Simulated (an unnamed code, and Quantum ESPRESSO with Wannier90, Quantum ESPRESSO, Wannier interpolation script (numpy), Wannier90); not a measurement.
# TaP: Hall conductivities by two programs

The same cell of TaP goes through two programs. Which numbers are robust?

Program: unnamed code, and Quantum ESPRESSO with Wannier90. Level of theory: PBE, plane waves, spinors with spin–orbit coupling; Wannier interpolation. Results are calculated unless marked as measured.

### 1. The starting structure

It takes space group I4_1md (No. 109, tetragonal). The conventional cell has a = 3.325 Å, b = 3.325 Å, c = 11.401 Å, α = 90.00°, β = 90.00°, γ = 90.00°. Nearest to Ta lie 6 P at 2.53 to 2.54 Å. P has 6 Ta at 2.53 to 2.54 Å nearest. Farther neighbours are not listed.

Structure file:

```cif
data_structure
_symmetry_space_group_name_H-M 'P 1'
_symmetry_Int_Tables_number 1
_cell_length_a 6.1665
_cell_length_b 6.1665
_cell_length_c 6.1665
_cell_angle_alpha 148.719
_cell_angle_beta 148.719
_cell_angle_gamma 44.825
_cell_volume 63.02
loop_
_atom_site_label
_atom_site_type_symbol
_atom_site_fract_x
_atom_site_fract_y
_atom_site_fract_z
_atom_site_occupancy
Ta1 Ta 0.74958 0.24958 0.50000 1
Ta2 Ta 0.99958 0.99958 0.00000 1
P3 P 0.16642 0.66642 0.50000 1
P4 P 0.41642 0.41642 0.00000 1
```

The cell is taken from the Materials Project. The cell comes from a database of computed structures and need not be a phase that has been made.

### 2. SCF on spinors, the unnamed code

Without spin–orbit coupling the spin Hall conductivity of a non-magnetic crystal vanishes, so the run uses two-component states. It also sets the energy scale for the windows of the Wannier step. A path through the zone is solved too, as a test for the model.

File input.yaml:

```yaml
crystal:
  lattice:
    - [-1.6624996, 1.6624996, 5.70069652]
    - [1.6624996, -1.6624996, 5.70069652]
    - [1.6624996, 1.6624996, -5.70069652]
  atoms:
    - { symbol: Ta, position: [0.74958442, 0.24958442, 0.5] }
    - { symbol: Ta, position: [0.99958442, 0.99958442, 0.0] }
    - { symbol: P, position: [0.16641757, 0.66641757, 0.5] }
    - { symbol: P, position: [0.41641757, 0.41641757, 0.0] }
kpoints:
  mp_grid: { grid: [7, 7, 7] }
  band_path:
    path:
      - [0.0, 0.0, 0.0]
      - [0.0, 0.0, 0.5]
      - [0.25, 0.25, 0.25]
      - [0.0, 0.5, 0.0]
      - [0.0, 0.0, 0.0]
      - [0.5, 0.5, -0.5]
    npoints: 15
scf:
  occupations: { method: fermi_dirac, width: 0.05 }
  n_extra_bands: 34
  max_iter: 120
hamiltonian:
  xc: pbe
magnetization:
  noncollinear: true
  spin_orbit: true
output:
  write_bands: true
  eigenvalues: true
checkpoint:
  write: ck
```

Started as:

```sh
$ dft run input.yaml --threads 4 --pin off --max-ram 9216MiB --backend cpu --events-out ev --progress --plain --runs-dir out
```

Numbers of over 12 decimals in the logs are rounded to 6 here.

The program printed:

```text
[...]
k-point 0: bands = [... 32 lower, 14.3551, 14.3551, 14.4503, 14.4503, 17.1101, 17.1101, 18.0487, 18.0487, ... 30 higher]
  k-point 1: bands = [... 32 lower, 14.7820, 14.8364, 15.0167, 15.1212, 16.2956, 16.4987, 16.6754, 16.8716, ... 30 higher]
  k-point 2: bands = [... 32 lower, 15.0073, 15.1875, 15.2070, 15.3500, 16.3980, 16.6286, 17.5416, 17.7906, ... 30 higher]
  k-point 39: bands = [... 32 lower, 14.3969, 14.4005, 15.5384, 15.5789, 16.6771, 16.8020, 17.9692, 18.0821, ... 30 higher]
[key lines of the parts left out:]
SCF converged after 7 iterations
Magnetization: |M| = 0.0000 μB,  M = (+0.0000, +0.0000, +0.0000) μB
Free energy (F): -21424.822400 eV
Fermi energy:    16.062292 eV
```

It took 20 s on 4 threads of Arm Neoverse V2, shared host; peak memory 0.78 GiB.

This step gave:

```yaml
fermi_energy: 16.06 eV
gap_the_smaller_of_mesh_and_path: 0.014 eV
```

The run, held to time reversal, converged; its Fermi energy lies at 16.06 eV on this program's zero.

### 3. Wannier functions

The dense sums are done on a tight-binding model made from this coarse mesh. The frozen window covers the Fermi energy, where the model has to be best; the outer window reaches high to give the trial orbitals states to project on.

Trial orbitals: Ta 6s, Ta 6p, Ta 5d, P 3s and P 3p (52 spinor functions). The windows are counted from the Fermi energy of the run before: outer to 39.6 eV above it, frozen to 2.0 eV.

input.yaml, the sections that differ from step 2:

```yaml
kpoints:
  mp_grid: { grid: [7, 7, 7] }
checkpoint:
  read: ck
output:
  wannier:
    kmesh: [5, 5, 5]
    projections:
      - { species: Ta, l: s, shell: 6 }
      - { species: Ta, l: p, shell: 6 }
      - { species: Ta, l: d, shell: 5 }
      - { species: P, l: s, shell: 3 }
      - { species: P, l: p, shell: 3 }
    seedname: w
    disentanglement:
      window: [2.18, 55.65]
      frozen_window: [2.18, 18.06]
      conv_tol: 1.0e-07
      mix: 1.0
    minimise: true
    conv_tol: 1.0e-05
    max_iter: 1500
    write_tb: true
# crystal, scf, hamiltonian, magnetization: as in step 2
```

The program printed:

```text
[...]
Ta: the file doesn't list 6p, so it is added from the neutral free atom; the dataset's partial waves leave at most 8.4e-4 of an orbital's norm unspanned inside its sphere
[...]
Crystal: 4 atoms, lattice volume = 63.025 Å³
Basis set: ecut = 420 eV, 1215 PW (Γ), FFT grids on a1+a3, a2+a3, a3
[...]
WARN: <dir> 1122 periodic images of 1118 elements of H(R) lie 4.88e-4 to 1.95e-3 Å beyond their element's nearest image, near the 9.77e-4 Å window within which an element is shared among its images; whether they share it moves the interpolated H(k) by 3.4e-2 eV (Frobenius norm, root mean square over the Brillouin zone); at the model's own mesh points H(k) does not change
[key lines of the parts left out:]
SCF converged after 2 iterations
Magnetization: |M| = 0.0000 μB,  M = (+0.0000, +0.0000, +0.0000) μB
Free energy (F): -21424.822400 eV
Fermi energy:    16.062295 eV
```

Wall time 2.9 min (4 threads); peak memory 2.2 GiB; 10 min of CPU time.

This step gave:

```
gauge-invariant spread                         : 48.15 Å²
total spread                                   : 59.79 Å²
line searches of the spread                    : 89
subspace iterations                            : 941
mean miss of frozen states between mesh points : 0.008373 eV
```

The run warns that some states missed the solver's threshold; the test on the path below shows whether that reached the model.

### 4. Berry-phase sums

The spin Berry curvature peaks sharply where spin–orbit coupling splits states near the Fermi energy, so the sum is repeated on finer meshes, and a temperature smooths the occupation step.

A script picks the subspace from the projections, lowers the spread by a short descent, and takes spin and orbital operators from the orthonormalised projections. Pairs of states closer than 0.02 eV are damped in the spin and orbital sums (the key broadening serves the optics alone). Meshes are rounded to multiples of the Wannier mesh, and the results are averaged over the point group, which imposes its zeros and equalities. The tops of the windows are set anew from the energies on the Wannier mesh. The key l_leaves_out drops the listed p shells from the orbital operator. 

File berry.in:

```
seed = w
model = projections
fermi_energy = 16.06229
temperature = 300
threads = 4
electrons = 20
meshes = 15 15 15  35 35 35  55 55 55
reduce_mesh = true
outer_window = 2.18 55.53
frozen_window = 2.18 18.06
subspace_iterations = 15
spread_steps = 150
start = atomic
l_leaves_out = 3 4  # p shells of the metals
broadening = 0.05
plane = -0.5 -0.0 -0.5  1 0 0  0 0 1
plane_points = 61
node_window = 0.2
node_mesh = 10
bands_file = bands.tsv
path = 0 0 0  -0 0 0.5  0.25 0.25 0.25  -0 0.5 0  0 0 0  0.5 0.5 -0.5
check_window = 1.5
```

Started as:

```sh
$ python berry.py berry.in
```

The program printed:

```text
Wannier interpolation of Berry-phase quantities

 bands 148, functions 52, k-points 125 (5 5 5), neighbours 10
 states in the outer window: 120 to 131; frozen: 20 to 26
 subspace: Omega_I = 48.3987 A^2 after 15 iterations; least singular value of the projections 1.19e-01; spread descent 76 steps; share on the trial orbitals 0.9853
 total spread 70.4386 A^2
   n      centre (A)                     spread (A^2)
   1    0.0000    1.6625    3.6955     1.3521
   2    0.0000    1.6625    3.6955     1.3521
   3    0.0000    0.0000   12.2465     1.3521
   4    0.0000    0.0000   12.2465     1.3521
   5    0.0000    1.6625    1.8854     1.2926
   6    0.0000    1.6625    1.8854     1.2926
[...]
sums are averaged over 16 operations of the point group (8 with time reversal)
 Fermi level of the model for 20 electrons at 300 K: 16.0623 eV (+0 meV from the typed one)

 bands on the path within 1.5 eV of the Fermi level: miss against the run's own, r.m.s. 16.4 meV, largest 51 meV (751 levels)
 model ready after 72 s

 anomalous Hall conductivity at the Fermi level (S/cm)
   mesh            T = 0: yz          zx          xy    |  T: yz          zx          xy       seconds   points summed
   15   15   15          0.0         0.0         0.0  |         0.0         0.0         0.0       6.5      3375
   35   35   35          0.0         0.0         0.0  |         0.0         0.0         0.0       9.0      5000
   55   55   55          0.0         0.0         0.0  |         0.0         0.0         0.0      27.1     15750
 mesh 15 15 15: spin Hall z:xy x:yz y:zx    -524.9    -316.8    -225.8; orbital    1908.9    1883.0    2434.9; Nernst   0.000   0.000   0.000
 mesh 35 35 35: spin Hall z:xy x:yz y:zx    -267.1    -261.8    -442.7; orbital    2011.7    1893.8    2640.0; Nernst   0.000   0.000   0.000
 mesh 55 55 55: spin Hall z:xy x:yz y:zx    -372.6    -244.5    -331.4; orbital    1948.7    1896.1    2532.8; Nernst   0.000   0.000   0.000
 largest part removed by the averaging on the shifted mesh 15 15 15 (noise of model and mesh): ahc 164, shc 124, ohc 200

 at the Fermi level, T = 300 K: states below 20.000, density of states 0.138 /eV a cell
[...]
plasma energies xx yy zz (eV):    0.880    0.880    0.602
[...]
spin Hall conductivity ((hbar/e) S/cm); rows current, columns field
   x         0.0        0.0        0.0
             0.0        0.0     -244.5
             0.0      331.4        0.0
   y         0.0        0.0      244.5
             0.0        0.0        0.0
          -331.4        0.0        0.0
   z         0.0     -372.6        0.0
           372.6        0.0        0.0
             0.0        0.0        0.0
 orbital (atom-centred) Hall conductivity ((hbar/e) S/cm); rows current, columns field
   x         0.0        0.0        0.0
             0.0        0.0     1896.1
             0.0    -2532.8        0.0
   y         0.0        0.0    -1896.1
             0.0        0.0        0.0
          2532.8        0.0        0.0
   z         0.0     1948.7        0.0
         -1948.7        0.0        0.0
             0.0        0.0        0.0
 Berry curvature dipole D_ab:   0.0000  -0.1067   0.0000   0.1067   0.0000   0.0000   0.0000   0.0000   0.0000

[...]
curvature map on 61 x 61 points: largest |Omega| x y z (A^2)       57.3       57.0       54.0

 touching points of neighbouring bands within 0.2 eV: 8 found (4 s; the search isn't exhaustive)
    k (fractional)              lower band  E-EF (eV)  Chern number
  -0.4786  -0.0952   0.1041       21       0.068       -1
  -0.0947  -0.4779   0.1036       21       0.069       +1
   0.4786   0.0952  -0.1041       21       0.068       -1
   0.0947   0.4779  -0.1036       21       0.069       +1
  -0.1045  -0.4711   0.4798       21       0.068       +1
  -0.4786  -0.0961   0.4697       21       0.067       +1
   0.1685   0.4229  -0.4396       20       0.021       +1
   0.4233   0.1684  -0.4396       20       0.021       -1

 done after 136 s
```

Wall time 2.3 min (4 threads); peak memory 2 GiB; 4.5 min of CPU time.

The model follows the run's bands within 1.5 eV of the Fermi energy to 16 meV r.m.s. and 51 meV at worst, inside the 50 and 400 meV that were set as limits.

On the meshes from coarse to fine the spin Hall component z:xy at 300 K reads -525, -267 and -373 (hbar/e) S/cm. The last step changes it by about 28 %, so the sum is not converged.

T = 300 K, mesh [55, 55, 55]. The spin Hall conductivity by shift of the Fermi energy, zero at the neutral filling; values in (hbar/e) S/cm:

| shift of the Fermi energy (eV) | z:xy | x:yz | y:zx |
| --- | --- | --- | --- |
| -1.50 | -581 | 113 | 41.4 |
| -1.40 | -501 | 15.8 | 67.1 |
| -1.35 | -486 | -56.2 | 55.8 |
| -1.25 | -498 | -191 | -133 |
| -1.20 | -505 | -255 | -255 |
| -1.10 | -709 | -338 | -401 |
| -1.00 | -704 | -302 | -430 |
| -0.95 | -611 | -289 | -408 |
| -0.85 | -454 | -302 | -360 |
| -0.75 | -233 | -361 | -358 |
| -0.70 | -195 | -366 | -336 |
| -0.60 | -226 | -312 | -232 |
| -0.55 | -274 | -274 | -183 |
| -0.45 | -380 | -246 | -148 |
| -0.35 | -526 | -258 | -163 |
| -0.30 | -602 | -264 | -178 |
| -0.20 | -618 | -250 | -199 |
| -0.10 | -597 | -220 | -213 |
| -0.05 | -539 | -225 | -277 |
| 0.00 | -373 | -244 | -331 |
| 0.05 | -244 | -188 | -148 |
| 0.10 | -248 | -58.6 | 47.6 |
| 0.20 | -212 | -45.7 | 146 |
| 0.30 | -250 | -65.4 | 101 |
| 0.35 | -292 | -52.7 | 77.9 |
| 0.45 | -336 | 25.1 | 12.7 |
| 0.55 | -273 | 66.3 | -19 |
| 0.60 | -175 | 90.1 | -22.4 |
| 0.70 | -56 | 46.5 | -13.6 |
| 0.75 | -15.3 | 61.7 | -7 |
| 0.85 | 46.4 | 52.9 | 7.8 |
| 0.95 | 75.2 | 41.5 | 19.6 |
| 1.00 | 78.4 | 38.1 | 18.3 |
| 1.10 | 52 | -39.1 | -8.4 |
| 1.20 | 47.3 | -79.9 | -71.5 |
| 1.25 | 51.8 | -154 | -122 |
| 1.35 | 81.9 | -250 | -167 |
| 1.40 | 91.3 | -296 | -180 |
| 1.50 | 76.8 | -345 | -211 |

### 5. SCF on spinors, Quantum ESPRESSO

The second program starts from the same cell.

File scf.in:

```
&control
  calculation = 'scf', prefix = 'w', outdir = './tmp', pseudo_dir = './pseudo'
/
&system
  ibrav = 0, nat = 4, ntyp = 2
  ecutwfc = 44
  occupations = 'smearing', smearing = 'fd', degauss = 0.003675
  nbnd = 71
  noncolin = .true., lspinorb = .true.
/
&electrons
  conv_thr = 1e-09, mixing_beta = 0.4, mixing_mode = 'plain', electron_maxstep = 100
/
CELL_PARAMETERS angstrom
 -1.66249960 1.66249960 5.70069652
 1.66249960 -1.66249960 5.70069652
 1.66249960 1.66249960 -5.70069652
ATOMIC_SPECIES
 Ta 1.0 Ta.upf
 P 1.0 P.upf
ATOMIC_POSITIONS crystal
 Ta 0.74958442 0.24958442 0.50000000
 Ta 0.99958442 0.99958442 0.00000000
 P 0.16641757 0.66641757 0.50000000
 P 0.41641757 0.41641757 0.00000000
K_POINTS automatic
 7 7 7 0 0 0
```

Started as:

```sh
$ OMP_NUM_THREADS=1 mpirun -n 4 pw.x -nk 4 -in scf.in > scf.out
```

The program printed:

```text
[excerpt: banner, timings and solver notes left out]
Program PWSCF v.7.5 starts
     bravais-lattice index     =            0
     lattice parameter (alat)  =      11.6530  a.u.
     unit-cell volume          =     425.3120 (a.u.)^3
     number of atoms/cell      =            4
     number of atomic types    =            2
     number of electrons       =        36.00
     number of Kohn-Sham states=           71
[...]
Called by electrons:
     Called by c_bands:
     Called by *egterg:
     Called by h_psi:
     General routines
     Parallel routines
=------------------------------------------------------------------------------=
   JOB DONE.
=------------------------------------------------------------------------------=
=------------------------------------------------------------------------------=
   JOB DONE.
=------------------------------------------------------------------------------=
[key lines of the parts left out:]
!    total energy              =    -288.90812498 Ry
the Fermi energy is    15.9501 ev
convergence has been achieved in   8 iterations
```

Read from the output:

| Item | Value |
| --- | --- |
| Fermi energy | 15.95 eV |

The run, held to time reversal, converged; its Fermi energy lies at 15.95 eV on this program's zero.

### 6. States on the Wannier mesh

This interface needs every point of a uniform mesh, without symmetry, and many empty states for the outer window.

File nscf.in:

```
&control
  calculation = 'nscf', prefix = 'w', outdir = './tmp', pseudo_dir = './pseudo', verbosity = 'low'
/
&system
  ibrav = 0, nat = 4, ntyp = 2
  ecutwfc = 44
  occupations = 'smearing', smearing = 'fd', degauss = 0.003675
  nbnd = 122
  noncolin = .true., lspinorb = .true.
  nosym = .true., noinv = .true.
/
&electrons
  conv_thr = 1e-09, mixing_beta = 0.4, mixing_mode = 'plain', electron_maxstep = 100, diago_full_acc = .true.
/
CELL_PARAMETERS angstrom
 -1.66249960 1.66249960 5.70069652
 1.66249960 -1.66249960 5.70069652
 1.66249960 1.66249960 -5.70069652
ATOMIC_SPECIES
 Ta 1.0 Ta.upf
 P 1.0 P.upf
ATOMIC_POSITIONS crystal
 Ta 0.74958442 0.24958442 0.50000000
 Ta 0.99958442 0.99958442 0.00000000
 P 0.16641757 0.66641757 0.50000000
 P 0.41641757 0.41641757 0.00000000
K_POINTS crystal
125
 0.0000000000 0.0000000000 0.0000000000 0.00800000
 0.0000000000 0.0000000000 0.2000000000 0.00800000
 0.0000000000 0.0000000000 0.4000000000 0.00800000
 ... (the rest of the uniform mesh)
```

Started as:

```sh
$ OMP_NUM_THREADS=1 mpirun -n 4 pw.x -nk 4 -in nscf.in > nscf.out
```

The program printed:

```text
[excerpt: banner, timings and solver notes left out]
[banner, memory and clock lines left out]
     bravais-lattice index     =            0
     lattice parameter (alat)  =      11.6530  a.u.
     unit-cell volume          =     425.3120 (a.u.)^3
     number of atoms/cell      =            4
     number of atomic types    =            2
     number of electrons       =        36.00
     number of Kohn-Sham states=          122
     kinetic-energy cutoff     =      44.0000  Ry
     charge density cutoff     =     176.0000  Ry
[...]
Dense  grid:    16761 G-vectors     FFT dimensions: (  50,  50,  50)
     The potential is recalculated from file :
     ./tmp/w.save/charge-density
     Starting wfcs are   56 randomized atomic wfcs +   66 random wfcs
     Band Structure Calculation
     End of band structure calculation
     Number of k-points >= 100: set verbosity='high' to print the bands.
     the Fermi energy is    15.9408 ev
     (compare with:    15.9501 eV, computed in scf)
     XML data file, pseudopotentials, collected wavefunctions
```

### 7. The interface to Wannier90

Overlaps between neighbouring points give spreads and the position operator; the spin matrices serve the spin current.

File pw2wan.in:

```
&inputpp
  outdir = './tmp', prefix = 'w', seedname = 'w'
  write_mmn = .true., write_amn = .true., write_spn = .true., spn_formatted = .true.
/
```

Started as:

```sh
$ OMP_NUM_THREADS=1 mpirun -n 4 pw2wannier90.x -in pw2wan.in > pw2wannier90.out
```

The program printed:

```text
[excerpt: banner, timings and solver notes left out]
[banner, memory and clock lines left out]
     Reading nscf_save data
     ./tmp/w.save/
     IMPORTANT: XC functional enforced from input :
     Exchange-correlation= PBE
                           (   1   4   3   4   0   0   0)
     Any further DFT definition will be discarded
     Please, verify this is what you really want
     Reading collected, re-writing distributed wavefunctions
      Spin CASE ( non-collinear )
  Wannier mode is: standalone
  -----------------
  *** Reading nnkp
  -----------------
[...]
0.000000    0.269602    0.461454  1  1  1    1.000000
[... cut ...]
  *** Compute  A projections
  Number of local k points =      125
  AMN calculated
  ---------------
  *** Compute  M
  ---------------
  Number of local k points =      125
  MMN calculated
  ------------------
  *** Compute  Spin
  ------------------
  Number of local k points =      125
  SPIN calculated
  *** Orbital terms are not computed
  *** SHC terms are not computed
  ----------------
  *** Write bands
  ----------------
  *** Plot info is not printed
  *** Parity info is not printed
  ------------
  *** Stop pp
  ------------
     Internal routines:
     Internal routines:
```

(Continued in part 2 of 2.)

[Logs and program files are shortened in this print: banners, set-up blocks, solver, clock and traceback lines can be left out without a mark of their own.]

[Logs are printed without paths, hosts, clocks, repeated set-up lines and the standing remarks that a program may print on its own settings, such as how far it seeks lower states.]

[Hosts, paths, dates, database ids (printed as entryN), source tags and the programs' standing remarks are cut or masked in the printed files.]

[Where a cell is said to come from a database of computed structures, the database is the Materials Project.]

[Lattice constants of own cells that a recipe calls measured were typed without a cited source.]
